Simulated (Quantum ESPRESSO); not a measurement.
# O K-edge XANES of TaAgO3 (R3c), part 2 of 2

Aim: the near-edge shape at the O K edge of TaAgO3 (R3c), and what the core hole does to it.

Quantum ESPRESSO 7.5; X-ray absorption near-edge structure, plane-wave PAW LDA, one-electron final states by a Lanczos continued fraction.

So far. Step 8 (Spectrum with FCH, O atom 5): Main maxima below 24 eV (height): 1.7 eV (1.70), 8.0 eV (2.03), 11.6 eV (1.51), 13.0 eV (1.12), 16.9 eV (0.61) and 20.8 eV (0.96).  Step 8 (Spectrum with FCH, O atom 5): The hole costs E(hole) − E(ground) = 522.18 eV, and the lowest empty level of the hole cell lies at 11.70 eV, which puts the zero at 533.88 eV. One term is added: -8.83 eV, since the hole is spin-paired here and a spin-polarised one costs that much less in the free atom (computed apart).

**12. Cell with HCH, O atom 5**

The holes are 5.5 Å apart. Half a hole is Slater's transition state, a compromise that weakens the attraction.

Changed against the first core-hole run: core hole from full to half.

The input, scf.in:

```
&control
   calculation='scf', prefix='x', pseudo_dir='../pp', outdir='tmp', tprnfor=.true.
/
&system
   ibrav=0, nat=10, ntyp=4, nbnd=46
   ecutwfc=50, ecutrho=360
   occupations='fixed'
   tot_charge=0.5
/
&electrons
   conv_thr=1.0e-07, electron_maxstep=120
   mixing_beta=0.5
/
ATOMIC_SPECIES
Ta 1.0 Ta.lda-spn-kjpaw.UPF
Ag 1.0 Ag.lda-n-kjpaw.UPF
O0 1.0 O.lda-n-kjpaw-1shch.UPF
O 1.0 O.lda-n-kjpaw.UPF
CELL_PARAMETERS angstrom
  5.52810000 0.00000000 0.00000000
  -2.76405000 -4.78747503 0.00000000
  0.00000000 3.19165002 -4.57196667
ATOMIC_POSITIONS crystal
Ta   0.50000000 0.00000000 0.50000000
Ta   0.00000000 0.00000000 0.00000000
Ag   0.74920000 0.49840000 0.24760000
Ag   0.24920000 0.49840000 0.74760000
O0   0.31080000 0.05210000 0.25300000
O    0.20090000 0.51170000 0.25300000
O    0.74130000 0.94220000 0.25300000
O    0.70090000 0.94220000 0.75300000
O    0.24130000 0.05210000 0.75300000
O    0.81080000 0.51170000 0.75300000
K_POINTS automatic
5 5 5 0 0 0
```

Started as:

```sh
$ OMP_NUM_THREADS=1 mpirun --oversubscribe --bind-to none -np 4 pw.x -nk 4 -in scf.in > scf.out
```

Run time: 94 s. Hardware: 4 MPI ranks of AMD EPYC 9R14 (Zen 4), shared host; peak memory 0.25 GiB.

Energy with the hole: -1149786.695 eV, cores included.

**13. Spectrum with HCH, O atom 5**

Changed against the first core-hole run: core hole from full to half.

The input, xspectra.in:

```
&input_xspectra
   calculation='xanes_dipole', edge='K'
   prefix='x', outdir='tmp', xiabs=3, xe0=10.8468
   xonly_plot=.false., x_save_file='xanes.sav'
   xniter=3000, xcheck_conv=20, xerror=0.005
   xcoordcrys=.false., xepsilon(1)=1, xepsilon(2)=0, xepsilon(3)=0
/
&plot
   xnepoint=413, xemin=-10, xemax=45, terminator=.true., cut_occ_states=.true.
   xgamma=0.4
/
&pseudos
   filecore='../O.wfc'
/
&cut_occ
   cut_desmooth=0.1, cut_stepl=0.05, cut_stepu=0.05, cut_ierror=1e-5
/
6 6 6 0 0 0
```

Started as:

```sh
$ OMP_NUM_THREADS=1 mpirun --oversubscribe --bind-to none -np 4 xspectra.x -nk 4 -in xspectra.in > xspectra.out
```

Elapsed: 3.5 min, on 4 MPI ranks; peak memory 0.16 GiB; 14 min of CPU time.

| E (eV) | first run | this run |
| --- | --- | --- |
| -2.0 | 0.06 | 0.06 |
| -1.0 | 0.10 | 0.09 |
| 0.0 | 0.24 | 0.22 |
| 1.0 | 0.92 | 0.77 |
| 2.0 | 1.43 | 1.76 |
| 3.0 | 1.16 | 1.46 |
| 4.0 | 0.58 | 0.66 |
| 5.0 | 0.85 | 0.65 |
| 6.0 | 1.36 | 1.14 |
| 7.0 | 1.71 | 1.57 |
| 8.0 | 2.03 | 1.72 |
| 9.0 | 1.67 | 1.69 |
| 10.0 | 0.60 | 0.81 |
| 11.0 | 0.84 | 0.70 |
| 12.0 | 1.20 | 1.59 |
| 13.0 | 1.11 | 1.21 |
| 14.0 | 0.86 | 0.94 |
| 15.0 | 0.51 | 0.53 |
| 16.0 | 0.60 | 0.59 |
| 17.0 | 0.61 | 0.59 |
| 18.0 | 0.57 | 0.54 |
| 19.0 | 0.72 | 0.66 |
| 20.0 | 0.81 | 0.73 |
| 21.0 | 0.94 | 0.91 |
| 22.0 | 0.74 | 0.73 |
| 23.0 | 0.59 | 0.58 |
| 24.0 | 0.55 | 0.53 |
| 25.0 | 0.48 | 0.45 |
| 26.0 | 0.60 | 0.55 |
| 27.0 | 0.64 | 0.60 |
| 28.0 | 0.55 | 0.50 |
| 29.0 | 0.61 | 0.54 |
| 30.0 | 0.71 | 0.61 |
| 31.0 | 0.77 | 0.60 |
| 32.0 | 1.08 | 0.85 |

Against the first run the r.m.s. difference is 17 %. The highest intensity below 16 eV goes from 8.0 eV (2.03) to 8.4 eV (1.92).

**14. With and without the hole**

Both curves are counted from their own zero, so only the shift of weight within the empty states shows.

| E (eV) | no hole | FCH |
| --- | --- | --- |
| -2.0 | 0.05 | 0.06 |
| -1.0 | 0.09 | 0.10 |
| 0.0 | 0.20 | 0.24 |
| 1.0 | 0.65 | 0.92 |
| 2.0 | 1.44 | 1.43 |
| 3.0 | 1.79 | 1.16 |
| 4.0 | 0.91 | 0.58 |
| 5.0 | 0.53 | 0.85 |
| 6.0 | 0.92 | 1.36 |
| 7.0 | 1.27 | 1.71 |
| 8.0 | 1.51 | 2.03 |
| 9.0 | 1.56 | 1.67 |
| 10.0 | 1.01 | 0.60 |
| 11.0 | 0.63 | 0.84 |
| 12.0 | 1.66 | 1.20 |
| 13.0 | 1.42 | 1.11 |
| 14.0 | 1.09 | 0.86 |
| 15.0 | 0.60 | 0.51 |
| 16.0 | 0.61 | 0.60 |
| 17.0 | 0.57 | 0.61 |
| 18.0 | 0.54 | 0.57 |
| 19.0 | 0.62 | 0.72 |
| 20.0 | 0.65 | 0.81 |
| 21.0 | 0.90 | 0.94 |
| 22.0 | 0.69 | 0.74 |
| 23.0 | 0.59 | 0.59 |
| 24.0 | 0.53 | 0.55 |
| 25.0 | 0.44 | 0.48 |
| 26.0 | 0.52 | 0.60 |
| 27.0 | 0.57 | 0.64 |
| 28.0 | 0.46 | 0.55 |
| 29.0 | 0.50 | 0.61 |
| 30.0 | 0.54 | 0.71 |
| 31.0 | 0.51 | 0.77 |
| 32.0 | 0.67 | 1.08 |

With each curve scaled to its own mean, the area from −2 to 6 eV with the hole is 6.1 against 6.3, and the centre of weight from −1 to 20 eV moves by -0.1 eV (first and strongest maxima below 20 eV: 2.5 eV (1.86), 3.3 eV (1.91) and 8.5 eV (1.83) without the hole, 1.7 eV (1.70), 8.0 eV (2.03) and 11.6 eV (1.51) with it); the shape changes all the same, by 30 % r.m.s.

**15. Runs not followed above**

These runs aren't followed: redraws of a spectrum that repeat one shown, runs with a planted fault or a state judged unsound, or a program's part that gave no sound spectrum.

| program | step | status | elapsed |
| --- | --- | --- | --- |
| Quantum ESPRESSO | spectrum with FCH, other settings | converged | 57 s |

**16. Outcome**

```
absorber and edge                               : O K, atom 5 of the ground-state input (counted from 1)
surroundings                                    : 1 Ta at 1.94 Å and 1 Ta at 2.03 Å (bent, 162°, site symmetry 1)
highest intensity below 16 eV                   : 8.0 eV above the zero, height 2.03
photon energy of the zero, with the added terms : 525.1 eV (raw 533.9 eV; LDA puts this hole about 4 eV below PBE, itself good to a few eV)
```

The O K edge of atom 5, with 1 Ta at 1.94 Å and 1 Ta at 2.03 Å (bent, 162°, site symmetry 1), has its highest intensity of the first 16 eV at 8.0 eV above the zero, near 533 eV in photon energy (LDA puts this hole about 4 eV below PBE, itself good to a few eV), 2.0 times the mean level of the first 20 eV (Lorentzian half width 0.4 eV). With each curve scaled to its own mean, the area from −2 to 6 eV with the hole is 6.1 against 6.3, and the centre of weight from −1 to 20 eV moves by -0.1 eV (first and strongest maxima below 20 eV: 2.5 eV (1.86), 3.3 eV (1.91) and 8.5 eV (1.83) without the hole, 1.7 eV (1.70), 8.0 eV (2.03) and 11.6 eV (1.51) with it); the shape changes all the same, by 30 % r.m.s. Changing the core hole from full to half alters the shape by 17 % r.m.s., a modest effect on the whole. The holes are only 5.5 Å apart, so the shape is probably not converged with cell size; no larger cell was run here. The structure is a published determination, not relaxed.

[Logs are printed without paths, hosts, clocks, repeated set-up lines and the standing remarks that a program may print on its own settings, such as how far it seeks lower states.]

[Hosts, paths, dates, database ids (printed as entryN), source tags and the programs' standing remarks are cut or masked in the printed files.]

[Lists of maxima count a maximum above −3 eV only where it reaches 4 % of the highest in the window and stands out from its surroundings by 2 % of it (1.5 % where it reaches 55 %); shoulders and weaker maxima are passed over, and of the rest the first, up to two pre-edge ones and the few strongest are named.]
